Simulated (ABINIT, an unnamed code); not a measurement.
# Ba2H3I (P-3m1): one start, several treatments of the self-energy, part 2 of 2

How much does the gap of Ba2H3I (P-3m1) depend on the approximation to the self-energy?

ABINIT 10.8.3.22 (patched build); LDA and many-body steps on it, plane waves. Known limits of the many-body steps: not at the basis limit; no spin-orbit coupling; coarse k mesh.

So far. Step 5 (G0W0, Hybertsen-Louie plasmon pole): Against G0W0 in ABINIT (3×3×1 mesh, 110 bands, screening to 114.3 eV, Godby-Needs plasmon pole), the gap moves by +0.105 eV. Step 6 (G0W0, Engel-Farid plasmon pole): Against G0W0 in ABINIT (3×3×1 mesh, 110 bands, screening to 114.3 eV, Godby-Needs plasmon pole), the gap moves by +0.001 eV.

## (7) One-shot COHSEX

This step: one-shot COHSEX on LDA, plane waves, norm-conserving pseudopotentials.

The input, run.abi:

```
acell 3*1.0 Angstrom
rprim 
  4.536403231722 0.000000000020 0.000000000000
  -2.268201615878 3.928640440471 0.000000000000
  0.000000000000 0.000000000000 8.119554120000
ntypat 3
znucl 56 1 53
natom 6
typat 1 1 2 2 2 3
xred 
  0.666666666667 0.333333333333 0.684719380000
  0.333333333333 0.666666666667 0.315280620000
  0.666666666667 0.333333333333 0.356100520000
  0.333333333333 0.666666666667 0.643899480000
  0.000000000000 0.000000000000 0.500000000000
  0.000000000000 0.000000000000 0.000000000000
pp_dirpath "pseudos"
pseudos "Ba.upf, H.upf, I.upf"
ecut 31
ngkpt 3 3 1
nshiftk 1
shiftk 0 0 0
kptopt 1
chksymbreak 0
istwfk *1
occopt 1
irdwfk 1
optdriver 4
nband 110
gwcalctyp 7
ecutsigx 31
symsigma 1
nkptgw 2
kptgw 
  0.0000000000 0.0000000000 0.0000000000
  0.3333333333 0.3333333333 0.0000000000
bdgw 
  14 18
  14 17
ecuteps 4.2
irdscr 1
indata_prefix "in"
outdata_prefix "out"
tmpdata_prefix "tmp"
```

On the command line:

```bash
> abinit run.abi > log
```

Numbers of over 12 decimals in the logs are rounded to 6 here.

The program printed:

```text
.Version 10.8.3.22 of ABINIT. v10.8.2 released Aug 2026.

 Symmetries : space group P-3 m 1 (#164); Bravais hP (primitive hexag.)
[... echo of the input left out ...]
== DATASET  1 ==================================================================
-   mpi_nproc: 1, omp_nthreads: -1 (-1 if OMP is not activated)

--- !DatasetInfo
iteration_state: {dtset: 1, }
dimensions: {natom: 6, nkpt: 3, mband: 110, nsppol: 1, nspinor: 1, nspden: 1, mpw: 8061, }
cutoff_energies: {ecut:  31.0, pawecutdg:  -1.0, }
[...]
Band     E0 <VxcDFT>   SigX SigC(E0)      Z dSigC/dE  Sig(E)    E-E0       E
[...]
16   6.195  -8.824  -4.202  -4.826   1.000   0.000  -9.028  -0.205   5.991
       17   6.195  -8.824  -4.202  -4.826   1.000   0.000  -9.028  -0.205   5.991

== END DATASET(S) ==============================================================
================================================================================

 -outvars: echo values of variables after computation  --------
           etotal      0.0000000000E+00
            nband         110
             nkpt           3
          spgroup         164
 [... the other variables as echoed above ...]

 Calculation completed.
```

Numbers from this step:

* quasiparticle gap on the points computed: 4.717 eV
* starting gap on the mesh: 2.309 eV
* k of the valence top: 0, 0, 0
* k of the conduction bottom: 0.3333, 0.3333, 0
* least direct quasiparticle gap on the computed points: 4.891 eV

Against G0W0 in ABINIT (3×3×1 mesh, 110 bands, screening to 114.3 eV, Godby-Needs plasmon pole), the gap moves by +0.804 eV.

## (8) One-shot Hartree-Fock

This step: one-shot Hartree-Fock on LDA, plane waves, norm-conserving pseudopotentials.

Changes to run.abi since step 7:

```diff
@@ -28,4 +28,4 @@
 optdriver 4
-nband 110
-gwcalctyp 7
+nband 19
+gwcalctyp 5
 ecutsigx 31
@@ -39,4 +39,4 @@
   14 17
-ecuteps 4.2
-irdscr 1
+ixc_sigma 40
+fftgw 31
 indata_prefix "in"
```

On the command line:

```bash
> abinit run.abi > log
```

The program printed:

```text
.Version 10.8.3.22 of ABINIT. v10.8.2 released Aug 2026.

 Symmetries : space group P-3 m 1 (#164); Bravais hP (primitive hexag.)
[... echo of the input left out ...]
== DATASET  1 ==================================================================
-   mpi_nproc: 1, omp_nthreads: -1 (-1 if OMP is not activated)

--- !DatasetInfo
iteration_state: {dtset: 1, }
dimensions: {natom: 6, nkpt: 3, mband: 19, nsppol: 1, nspinor: 1, nspden: 1, mpw: 8061, }
cutoff_energies: {ecut:  31.0, pawecutdg:  -1.0, }
[...]
Band     E0 <VxcDFT>   SigX SigC(E0)      Z dSigC/dE  Sig(E)    E-E0       E
[...]
16   6.195  -8.824  -4.202   0.000   1.000   0.000  -4.202   4.622  10.817
       17   6.195  -8.824  -4.202   0.000   1.000   0.000  -4.202   4.622  10.817

== END DATASET(S) ==============================================================
================================================================================

 -outvars: echo values of variables after computation  --------
           etotal      0.0000000000E+00
            nband          19
             nkpt           3
          spgroup         164
 [... the other variables as echoed above ...]

 Calculation completed.
```

This step gave:

```
quasiparticle gap on the points computed              : 9.526 eV
starting gap on the mesh                              : 2.309 eV
k of the valence top                                  : 0, 0, 0
k of the conduction bottom                            : 0.3333, 0.3333, 0
least direct quasiparticle gap on the computed points : 9.546 eV
```

Against G0W0 in ABINIT (3×3×1 mesh, 110 bands, screening to 114.3 eV, Godby-Needs plasmon pole), the gap moves by +5.613 eV.

## (9) Screening, 3×3×1 mesh, 110 bands, screening to 114.3 eV

This step: RPA screening on LDA, plane waves, norm-conserving pseudopotentials.

Changes to run.abi since step 8:

```diff
@@ -27,16 +27,14 @@
 irdwfk 1
-optdriver 4
-nband 19
-gwcalctyp 5
-ecutsigx 31
-symsigma 1
-nkptgw 2
-kptgw 
-  0.0000000000 0.0000000000 0.0000000000
-  0.3333333333 0.3333333333 0.0000000000
-bdgw 
-  14 18
-  14 17
-ixc_sigma 40
-fftgw 31
+optdriver 3
+nband 110
+ecuteps 4.2
+inclvkb 2
+awtr 1
+symchi 1
+gwcalctyp 2
+nfreqre 16
+freqremax 40 eV
+nfreqim 8
+spmeth 1
+nomegasf 120
 indata_prefix "in"
```

On the command line:

```bash
> abinit run.abi > log
```

The program printed:

```text
.Version 10.8.3.22 of ABINIT. v10.8.2 released Aug 2026.

 Symmetries : space group P-3 m 1 (#164); Bravais hP (primitive hexag.)
[... echo of the input left out ...]
== DATASET  1 ==================================================================
-   mpi_nproc: 1, omp_nthreads: -1 (-1 if OMP is not activated)

--- !DatasetInfo
iteration_state: {dtset: 1, }
dimensions: {natom: 6, nkpt: 3, mband: 110, nsppol: 1, nspinor: 1, nspden: 1, mpw: 8061, }
cutoff_energies: {ecut:  31.0, pawecutdg:  -1.0, }
electrons: {nelect:   3.00000000E+01, charge:   0.00000000E+00, occopt:   1.00000000E+00, tsmear:   1.00000000E-02, }

 SCREENING: Calculation of the susceptibility and dielectric matrices

 Based on a program developped by R.W. Godby, V. Olevano, G. Onida, and L. Reining.
 Incorporated in ABINIT by V. Olevano, G.-M. Rignanese, and M. Torrent.
.Using double precision arithmetic ; gwpc =  8

[... cell and pseudopotentials left out ...]
--------------------------------------------------------------------------------

 ==== K-mesh for the wavefunctions ====
 Number of points in the irreducible wedge :     3
[... list of points left out ...]
 Together with 12 symmetry operations and time-reversal symmetry
 yields     9 points in the full Brillouin Zone.

 ==== Q-mesh for the screening function ====
 Number of points in the irreducible wedge :     3
[... list of points left out ...]
 Together with 12 symmetry operations and time-reversal symmetry
 yields     9 points in the full Brillouin Zone.

 setmesh: FFT mesh size selected  =    25x   25x   54
          total number of points  =        33750

 vcoul_init : cutoff-mode = AUXILIARY_FUNCTION
 q-points for optical limit:   1
     1)      0.000010    0.000020    0.000030

- screening: taking advantage of time-reversal symmetry
- Maximum band index for partially occupied states nbvw = 15
- Remaining bands to be divided among processors   nbcw = 95
- Number of bands treated by each node ~95

 Number of electrons calculated from density =   30.0000; Expected =   30.0000
 average of density, n =  0.030721
 r_s =    1.9807
 omega_plasma =   16.9073 [eV]

 calculating chi0 at frequencies [eV] :
  1    0.000000E+00    0.000000E+00
  2    2.666667E+00    0.000000E+00
  3    5.333333E+00    0.000000E+00
[...]
23    0.000000E+00    4.306001E+01
 24    0.000000E+00    6.062896E+01

--------------------------------------------------------------------------------
  q-point number  1        q = ( 0.000000, 0.000000, 0.000000) [r.l.u.]
--------------------------------------------------------------------------------
[... chi0 elements left out ...]
  [... further frequencies ...]

 No. of calculated frequencies >  15, stop printing
 For q-point:  0.000010 0.000020 0.000030
  dielectric constant =   4.9720
  dielectric constant without local fields =   5.6874

  Average fulfillment of the sum rule on Im[epsilon] for q-point    1 :     84.30  [%]
[... wings left out ...]
  q-point number  2        q = ( 0.333333, 0.000000, 0.000000) [r.l.u.]
--------------------------------------------------------------------------------
[... chi0 elements left out ...]
  [... further frequencies ...]

 No. of calculated frequencies >  15, stop printing
  Average fulfillment of the sum rule on Im[epsilon] for q-point    2 :     88.95  [%]

 [... 1 further q-points ...]
```

Numbers from this step:

| Item | Value |
| --- | --- |
| ε∞ with local fields, on this mesh, along the program's q direction | 4.972 |
| the same without local fields | 5.687 |
| plasma frequency | 16.91 eV |
| plane waves in the screening matrix | 387 |

## (10) G0W0, contour deformation

This step: G0W0 on LDA, plane waves, norm-conserving pseudopotentials.

Changes to run.abi since step 9:

```diff
@@ -27,14 +27,16 @@
 irdwfk 1
-optdriver 3
+optdriver 4
 nband 110
+gwcalctyp 2
+ecutsigx 31
+symsigma 1
+nkptgw 2
+kptgw 
+  0.0000000000 0.0000000000 0.0000000000
+  0.3333333333 0.3333333333 0.0000000000
+bdgw 
+  14 18
+  14 17
 ecuteps 4.2
-inclvkb 2
-awtr 1
-symchi 1
-gwcalctyp 2
-nfreqre 16
-freqremax 40 eV
-nfreqim 8
-spmeth 1
-nomegasf 120
+irdscr 1
 indata_prefix "in"
```

On the command line:

```bash
> abinit run.abi > log
```

The program printed:

```text
.Version 10.8.3.22 of ABINIT. v10.8.2 released Aug 2026.

 Symmetries : space group P-3 m 1 (#164); Bravais hP (primitive hexag.)
[... echo of the input left out ...]
== DATASET  1 ==================================================================
-   mpi_nproc: 1, omp_nthreads: -1 (-1 if OMP is not activated)

--- !DatasetInfo
iteration_state: {dtset: 1, }
dimensions: {natom: 6, nkpt: 3, mband: 110, nsppol: 1, nspinor: 1, nspden: 1, mpw: 8061, }
cutoff_energies: {ecut:  31.0, pawecutdg:  -1.0, }
[...]
Band     E0 <VxcDFT>   SigX SigC(E0)      Z dSigC/dE  Sig(E)    E-E0       E
[...]
17   6.195  -8.824  -4.202  -3.420   0.786  -0.272  -7.879   0.944   7.139
       17   0.000   0.000   0.000  -0.000   0.000   0.000  -0.000  -0.000  -0.000

== END DATASET(S) ==============================================================
================================================================================

 -outvars: echo values of variables after computation  --------
           etotal      0.0000000000E+00
            nband         110
             nkpt           3
          spgroup         164
 [... the other variables as echoed above ...]

 Calculation completed.
```

This step gave:

| Item | Value |
| --- | --- |
| G0W0 gap on the points computed | 3.832 eV |
| starting gap on the mesh | 2.309 eV |
| k of the valence top | 0, 0, 0 |
| k of the conduction bottom | 0.3333, 0.3333, 0 |
| least direct G0W0 gap on the computed points | 3.926 eV |

Against G0W0 in ABINIT (3×3×1 mesh, 110 bands, screening to 114.3 eV, Godby-Needs plasmon pole), the gap moves by −0.081 eV.

## (11) Side by side

| run | mesh | bands | screening cutoff (eV) | DFT gap (eV) | gap on the mesh (eV) | direct (eV) | ε∞ used |
| --- | --- | --- | --- | --- | --- | --- | --- |
| G0W0, Godby-Needs plasmon pole | 3×3×1 | 110 | 114.3 | 2.309 | 3.913 | 3.992 | 4.95 |
| G0W0, Hybertsen-Louie plasmon pole | 3×3×1 | 110 | 114.3 | 2.309 | 4.018 | 4.067 | 4.95 |
| G0W0, Engel-Farid plasmon pole | 3×3×1 | 110 | 114.3 | 2.309 | 3.914 | 4.012 | 4.95 |
| one-shot COHSEX | 3×3×1 | 110 | 114.3 | 2.309 | 4.717 | 4.891 | 4.95 |
| one-shot Hartree-Fock | 3×3×1 | - | - | 2.309 | 9.526 | 9.546 | - |
| G0W0, contour deformation | 3×3×1 | 110 | 114.3 | 2.309 | 3.832 | 3.926 | 4.97 |

## (12) Summary of results

```
G0W0, Godby-Needs plasmon pole     : 3.913 eV
G0W0, Hybertsen-Louie plasmon pole : 4.018 eV
G0W0, Engel-Farid plasmon pole     : 3.914 eV
one-shot COHSEX                    : 4.717 eV
one-shot Hartree-Fock              : 9.526 eV
G0W0, contour deformation          : 3.832 eV
known limits                       : not at the basis limit; no spin-orbit coupling; coarse k mesh
```

In words: G0W0, Hybertsen-Louie plasmon pole: +0.105 eV against G0W0, Godby-Needs plasmon pole. G0W0, Engel-Farid plasmon pole: +0.001 eV against G0W0, Godby-Needs plasmon pole. One-shot COHSEX: +0.804 eV against G0W0, Godby-Needs plasmon pole. One-shot Hartree-Fock: +5.613 eV against G0W0, Godby-Needs plasmon pole. G0W0, contour deformation: −0.081 eV against G0W0, Godby-Needs plasmon pole. Bare exchange alone opens the gap to 9.53 eV; against G0W0, correlation takes back 5.61 eV. Static COHSEX lies above G0W0: it lacks the factor Z and overstates the Coulomb hole of the filled states. Bands and cutoff are finite, so the gap is not at the basis limit. The miss can reach some tenths of an eV and take either sign; the mesh is an error of its own. In the G0W0 runs levels were corrected at 2 k points alone, so a gap called «on the mesh» is the least over those, and an edge elsewhere would be missed. A denser mesh or path gives a starting gap of 1.96 eV: the GW mesh misses a band edge, so its gaps are not the fundamental one. The 3×3×1 mesh is coarse for this cell, which bears on the long-range parts of exchange and screening. The many-body steps are scalar-relativistic: spin-orbit coupling is not in them.

[Paths, hosts, dates, memory and timing lines, banners, echoed tables and standing remarks are left out of the program output.]

[Logs are printed without paths, hosts, clocks, repeated set-up lines and the standing remarks that a program may print on its own settings, such as how far it seeks lower states.]

[Runs of the session that timed out or met a known fault of the program may be left out.]

[Hosts, paths, dates, database ids (printed as entryN), source tags and the programs' standing remarks are cut or masked in the printed files.]

[G0W0 gaps are taken among the corrected bands and points alone; a level outside them can change the order at an edge.]

[Where the unnamed code stands beside ABINIT at settings called matched, ABINIT's density can come from a denser mesh and the files from another edition; pairs whose starting gaps differed by over 0.03 eV were left out, so agreement reads better than it is.]
